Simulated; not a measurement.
## Charge state +1 of O_i (6-fold void) in Ga2O3 (C2/m)

One charge state (+1) of a self-interstitial in Ga2O3 (C2/m), run in a cell of 120 host atoms with 1 O put in.

Method: plane-wave PAW DFT, r2SCAN; relaxation and single points of a defect supercell at fixed charge in a uniform background.

In doubt: warnings of the run leave room for a lower electronic state (step 2), so energies may not be the lowest and differences between runs may mislead.

## 1. The starting structure

The cell holds 121 atoms: 48 Ga and 73 O. Cell: a = 12.253 Å, b = 9.117 Å, c = 11.616 Å, α = 90.0°, β = 103.8°, γ = 90.0°. It derives from Ga2O3 (space group C2/m). Nearest the centre at fractional (0.678, 0.667, 0.380): O121 at 0.00 Å, O96 at 1.90 Å, O56 at 1.90 Å, Ga88 at 1.90 Å, Ga48 at 1.90 Å, O100 at 1.90 Å, O90 at 2.11 Å, Ga84 at 2.55 Å. The cell carries charge +1.

Known beforehand: the electronic dielectric constant, (4.07, 4.18, 4.18), and the static one, principal values (10.78, 10.83, 13.86), computed on the host (DFPT, PBEsol, on the r2SCAN cell), and a cell off the functional's own equilibrium shifts the ionic part.

The cell's shortest repeat is 9.1 Å.

Spin is on, and the cell's moment is fixed at 1 μB.

## 2. Geometry, r2SCAN

Each atom starts 0.05 Å or so off its site in a random direction: a symmetric start keeps its symmetry, and would miss off-centre moves and Jahn–Teller distortions. Forces are taken at one point at (¼, ¼, ¼). The cell holds 1 electron fewer than the neutral one, with a uniform background that keeps it neutral on the whole. The electron count is odd, so at least one spin is unpaired; this run locks the moment at 1 μB.

File qp1_M1.relax/input.yaml:

```yaml
crystal:
  lattice:
    - [12.25319083, 0.0, -0.00523009]
    - [0.0, 3.03896096, 0.0]
    - [-1.38346229, 0.0, 5.64095242]
  atoms:
    - { symbol: Ga, position: [0.34129147, 0.0, 0.68554557] }
    - { symbol: Ga, position: [0.84129147, 0.5, 0.68554557] }
    - { symbol: Ga, position: [0.15870853, 0.5, 0.31445443] }
    - { symbol: Ga, position: [0.65870853, 0.0, 0.31445443] }
    - { symbol: Ga, position: [0.4094761, 0.5, 0.2051927] }
    - { symbol: Ga, position: [0.9094761, 0.0, 0.2051927] }
    - { symbol: Ga, position: [0.0905239, 0.0, 0.7948073] }
    - { symbol: Ga, position: [0.5905239, 0.5, 0.7948073] }
    - { symbol: O, position: [0.003746, 0.5, 0.74380369] }
    - { symbol: O, position: [0.503746, 0.0, 0.74380369] }
    - { symbol: O, position: [0.496254, 0.0, 0.25619631] }
    - { symbol: O, position: [0.996254, 0.5, 0.25619631] }
    - { symbol: O, position: [0.32666853, 0.5, 0.43647625] }
    - { symbol: O, position: [0.82666853, 0.0, 0.43647625] }
    - { symbol: O, position: [0.17333147, 0.0, 0.56352375] }
    - { symbol: O, position: [0.67333147, 0.5, 0.56352375] }
    - { symbol: O, position: [0.16419004, 0.0, 0.10911846] }
    - { symbol: O, position: [0.66419004, 0.5, 0.10911846] }
    - { symbol: O, position: [0.33580996, 0.5, 0.89088154] }
    - { symbol: O, position: [0.83580996, 0.0, 0.89088154] }
  supercell: [1, 3, 2]
  defects:
    - { interstitial: { symbol: O, position: [0.677995, 0.666667, 0.38046] } }
total_charge: 1
basis:
  ecutwfc: 500
  xc_grid: 2
hamiltonian:
  xc: r2scan
  pseudopotentials: { kind: paw, paw: { folder: soft_1 } }
kpoints:
  mp_grid: { grid: [1, 1, 1], shift: [0.25, 0.25, 0.25] }
magnetization:
  spin_polarized: true
  initial_magnetization: 1
  spin_locking: { lock_magnetization: hard }
scf:
  occupations: { method: fixed }
  max_iter: 60
output:
  forces: true
  charged_corrections:
    epsilon: [4.07, 4.18, 4.18]
    static_epsilon: [[11.02, 0.0, -0.83], [0.0, 10.83, 0.0], [-0.83, 0.0, 13.62]]
relax:
  f_tol: 0.02
  max_steps: 80
  random_displacement: { amplitude: 0.05, seed: 2063 }
checkpoint:
  write: "../qp1_M1.relax.run"
  compress: false
  write_wavefunctions: true
  write_every: 100000
```

Started as:

```bash
$ dft run input.yaml --threads 32 --pin off --max-ram 56524MiB --backend cuda --events-out ev --progress --plain --runs-dir out --max-vram 78GiB
```

What it wrote:

```text
[... repeated set-up lines and file paths are left out, and long positions are rounded to six places ...]
Warning: This run holds its total moment fixed (magnetization.spin_locking.lock_magnetization: hard) and mixes its density by anderson or broyden (scf.mixing.algorithm, typed or taken by auto). Slabs  [...]
Engine: dft, aarch64-unknown-linux-gnu
[...]
Pseudopotential: Ga, paw, valence charge 13, recommended cutoff 500 eV (meta_gga), soft_1/Ga.paw
Pseudopotential: O, paw, valence charge 6, recommended cutoff 500 eV (meta_gga), soft_1/O.paw
Functional definition: r2SCAN
[...]
Crystal: 121 atoms, lattice volume = 1260.180 Å³
Basis set: ecut = 500 eV, 32007 PW (Γ), exchange–correlation on 180×144×180 points (8 copies of the dense FFT grid, shifted against one another)
Bands: 652, of which v1, the nominal top of the filled ones, is band 531 counted from 1 (530 counted from 0)
[...]
relax step   1: F+E_penalty+E_count = -223499.89093017 eV  Δ(F+E_penalty+E_count) = +0.000e0 eV  max|allowed force component| = 2.692e0 eV/Å  Δτ_max = 0.0000 Å  (19 SCF iters, dr2 threshold 1.00e-5 eV [...]
[... the SCF cycles and remarks between the steps are left out from here to the last step ...]
relax step   7: F+E_penalty+E_count = -223505.46950802 eV  Δ(F+E_penalty+E_count) = -6.027e-1 eV  max|allowed force component| = 3.070e0 eV/Å  Δτ_max = 0.1955 Å  (12 SCF iters, dr2 threshold 1.00e-4 e [...]
relax step  10: F+E_penalty+E_count = -223506.42398187 eV  Δ(F+E_penalty+E_count) = -3.695e-1 eV  max|allowed force component| = 1.009e0 eV/Å  Δτ_max = 0.0964 Å  (13 SCF iters, accepted)
[...]
relax step  13: F+E_penalty+E_count = -223506.50379197 eV  Δ(F+E_penalty+E_count) = -1.212e-2 eV  max|allowed force component| = 8.439e-2 eV/Å  Δτ_max = 0.0154 Å  (11 SCF iters, accepted)
[...]
SCF 15 converged in 3 iterations: F = -223506.505376 eV  dr2 = 4.07e-8
[...]
SCF converged after 2 iterations
[...]
```

Run time: 32 s. Hardware: 1 × NVIDIA GB200 with 32 threads of Arm Neoverse V2, shared host; peak memory 4.1 GiB.

Relaxation path:

```csv
step,energy less that of the first step (eV),largest force component (eV/Å)
1,0.0000,2.6922
2,-2.9740,1.5489
3,-4.2164,0.5497
4,-4.4546,0.4957
5,-4.6561,1.1079
6,-4.9758,1.5421
7,-5.5786,3.0704
8,-6.1635,1.9160
9,-5.8695,8.0150
10,-6.5331,1.0090
11,-6.6007,0.2505
12,-6.6003,0.2424
13,-6.6129,0.0844
14,-6.6144,0.0184
15,-6.6144,0.0185
```

Relaxation steps 9, 12 were tried and not accepted.

The atoms that moved most (Å, from the sites as typed, ahead of the random displacement, the mean shift of all atoms taken out):

```csv
atom,dx,dy,dz,length
O121,0.626,0.002,1.144,1.304
Ga106,0.112,-0.002,0.265,0.288
Ga82,0.072,0.100,-0.175,0.214
Ga42,0.072,-0.100,-0.172,0.211
O100,0.200,0.000,0.041,0.205
O118,-0.149,0.038,0.020,0.155
O78,-0.148,-0.034,0.021,0.153
Ga104,-0.060,0.001,0.033,0.069
```

The largest force component ends at 0.0185 eV/Å, within the tolerance of 0.02 eV/Å. The energy fell by 6.61 eV, counted from the randomly displaced start.

Neighbours of O121 at the end:

```csv
atom,distance (Å)
O100,1.379
O118,2.271
O78,2.271
Ga106,2.358
Ga48,2.511
Ga88,2.512
Ga104,2.626
O114,2.717
O96,2.752
O56,2.753
```

Among the atoms that came to bonding distance: O100–O121 1.38 Å (from 1.90).

## 3. Single point

The relaxed structure is kept and the sampling changed to a 2×2×2 shifted mesh. This run also reports how far each state near the gap is spread, and the spin density at the nuclei.

The sampling is now a 2×2×2 shifted mesh.

File qp1_M1.point/input.yaml:

```yaml
crystal:
  checkpoint: "../qp1_M1.relax.run"
  host: checkpoint
total_charge: 1
basis:
  ecutwfc: 500
  xc_grid: 2
hamiltonian:
  xc: r2scan
  pseudopotentials: { kind: paw, paw: { folder: soft_1 } }
kpoints:
  mp_grid: { grid: [2, 2, 2], shift: [0.5, 0.5, 0.5] }
magnetization:
  spin_polarized: true
  initial_magnetization: 1
  spin_locking: { lock_magnetization: hard }
scf:
  occupations: { method: fermi_dirac, width: 0.01 }
  max_iter: 60
output:
  forces: true
  eigenvalues: true
  charged_corrections:
    epsilon: [4.07, 4.18, 4.18]
    static_epsilon: [[11.02, 0.0, -0.83], [0.0, 10.83, 0.0], [-0.83, 0.0, 13.62]]
    defect_position: [0.677995, 0.666667, 0.38046]
  eigenstates: { localisation: true }
  populations: true
  efg: {}
  band_densities: [{ bands: [v1, v1] }, { bands: [c1, c1] }]
  write_density: true
  write_potential: true
  volumetric_format: npy
  elf: true
checkpoint:
  read: "../qp1_M1.relax.run"
  write: "../qp1_M1.point.run"
  compress: false
  write_wavefunctions: false
  write_every: 100000
```

What it wrote:

```text
[...]
crystal.checkpoint: the structure is that of <dir>, a `relax` run, at its step 15: its result, under r2scan at a charge of 1 e; 121 atoms read, 0 with a starting moment; crystal.structure_sha256 for t [...]
[...]
Crystal: 121 atoms, lattice volume = 1260.180 Å³
Basis set: ecut = 500 eV, 32007 PW (Γ), exchange–correlation on 180×144×180 points (8 copies of the dense FFT grid, shifted against one another)
Bands: 652, of which v1, the nominal top of the filled ones, is band 531 counted from 1 (530 counted from 0)
[...]
k-points: 4 of 8 (time reversal used)
[...]
SCF iter   1: F=—  HF=-223506.492343 eV  |F-HF|=—  |Δ(HF+E_count)|=         —  Δρ=3.86e-5 (↑3.44e-5 ↓3.86e-5)  dr2=1.80e-5  dr2_τ=3.55e-7  dr2_m=1.16e-6  M=1.000 μB ∫|m|=1.147 μB  β_m=1.20  ethr=2.87e [...]
[...]
SCF 1 converged in 5 iterations: F = -223506.493766 eV  dr2 = 2.64e-8
[...]
SCF converged after 5 iterations
[...]
--- Löwdin populations: 121 sites ---
[...]
spilling = 0.002666 (of n_electrons = 1061.000000)
--- Band densities, each state counted as filled ---
[...]
```

Wall time 17 s (1 × NVIDIA GB200 with 32 threads); peak memory 5.5 GiB; 4.5 min of CPU time.

Under r2SCAN at a 2×2×2 shifted mesh the largest force component on this structure is 0.02 eV/Å.

States next to the filling edge at the first k-point, on the run's own zero (eigenstates.tsv). The participation number counts the atoms that a state is spread over, of 121; bands count from 0.

```csv
spin,band,energy (eV),occupation,participation,largest share on,share
down,524,7.606,1.00,19.6,O110,0.12
down,525,7.614,1.00,20.1,O29,0.11
down,526,7.646,1.00,31.5,O121,0.08
down,527,7.676,1.00,19.3,O70,0.09
down,528,7.704,1.00,44.7,O19,0.05
down,529,7.771,1.00,16.1,O121,0.14
down,530,9.051,0.00,3.2,O121,0.51
down,531,11.675,0.00,116.9,Ga106,0.01
down,532,12.458,0.00,115.1,Ga106,0.01
down,533,12.623,0.00,115.3,Ga106,0.02
down,534,13.287,0.00,103.1,Ga106,0.03
up,525,7.604,1.00,18.3,O110,0.12
up,526,7.613,1.00,29.9,O29,0.08
up,527,7.622,1.00,38.5,O12,0.07
up,528,7.677,1.00,22.8,O110,0.09
up,529,7.689,1.00,25.2,O71,0.08
up,530,7.707,1.00,47.6,O39,0.05
up,531,11.668,0.00,116.8,Ga106,0.02
up,532,12.444,0.00,114.9,O100,0.01
up,533,12.612,0.00,115.2,Ga106,0.02
up,534,13.276,0.00,101.4,Ga106,0.03
up,535,13.522,0.00,24.8,O121,0.13
```

Under r2SCAN at the first k-point of a 2×2×2 shifted mesh, the highest filled state is spin down, spread over 16 of 121 atoms, and the lowest empty one, 1.28 eV above it, is spin down, spread over 3 of 121 atoms.

The largest moments in the atoms' spheres: O121 0.40, O100 0.11, O78 0.11, O118 0.11, O71 0.01, O31 0.01 μB.

Contact couplings A = (2/3) μ0 ge μB gN μN ρs / (2S h), for each element's most abundant magnetic isotope:

```csv
atom,isotope,distance from the centre (Å),contact spin density (e/Å³),A (MHz)
O121,17O,1.31,0.655,-58.8
O78,17O,2.65,0.326,-29.2
O118,17O,2.65,0.322,-28.9
Ga104,69Ga,3.33,-0.157,-25.0
O100,17O,2.11,0.245,-22.0
Ga48,69Ga,1.89,-0.132,-21.0
Ga88,69Ga,1.89,-0.130,-20.8
Ga42,69Ga,2.78,0.0982,15.7
Ga82,69Ga,2.78,0.0973,15.5
Ga24,69Ga,4.51,-0.0395,-6.3
```

From the caveats of place-levels on the r2SCAN run of this state at a 2×2×2 shifted mesh, each cut to its opening words:

- charge +1 (1 μB): its displacements don't fall off away from the defect: farther atoms stand 0.019 Å off the host's places
- charge +1 (1 μB): flagged: stability check not made

## 4. Results

| Property | Result |
| --- | --- |
| charge | +1 |
| total moment | 1.00 μB, locked in the input |
| energy gained in the first finished relaxation of this state as set up | 6.61 eV, from the start as set up |
| largest displacement from the places given at the start | 1.30 Å |
| neighbours of O121 | O 1.38, O 2.27, O 2.27, Ga 2.36, Ga 2.51, Ga 2.51 Å |
| correction by place-levels, image charge and alignment (r2SCAN) | 0.23 eV |
| highest filled state at the first k-point | spin down, spread over 16 of 121 atoms |
| lowest empty state at the first k-point | 1.28 eV above it, spin down, spread over 3 of 121 atoms |
| largest moment in an atom's sphere | 0.40 μB on O121 |
| largest contact hyperfine coupling | -59 MHz (17O, O121) |

**Reading.** At charge +1 the cell relaxes by 6.61 eV from its start (a figure that depends in part on that start) in its first finished relaxation; after the last one (r2SCAN) atoms stand up to 1.30 Å from the places given at the start; at the first k-point the highest filled state is spread over 16 of 121 atoms and the lowest empty one lies 1.28 eV above it. place-levels (r2SCAN) holds charge +1 at 1 μB, and puts (+1/0) at 0.49 eV above the valence top, with a gap of 3.04 eV. The energy fell by 6.614 eV from the randomly displaced start; against the sites as typed, O121 ends farthest off, by 1.30 Å, once the mean shift is taken out. O121 ends 1.31 Å from where it was put, so the defect's name tells the start alone. Against a neutral run at the same places, place-levels reads the difference in charge as narrow (0.60 Å where it is widest against the cell, wide from 1.58 Å); the carrier so read can be that of either run. Keep in mind: r2SCAN makes the gap too small and tends to spread out bound carriers.

[Logs are printed without paths, hosts, clocks, repeated set-up lines and the standing remarks that a program may print on its own settings, such as how far it seeks lower states.]

[Hosts, paths, dates, database ids (printed as entryN), source tags and the programs' standing remarks are cut or masked in the printed files.]

[A defect's name tells the site on which it was built; relaxed atoms can leave that site.]

[For some hosts the program warned that the k-mesh of the response run may be too coarse for force constants and the static dielectric constant; such warnings are not shown here.]
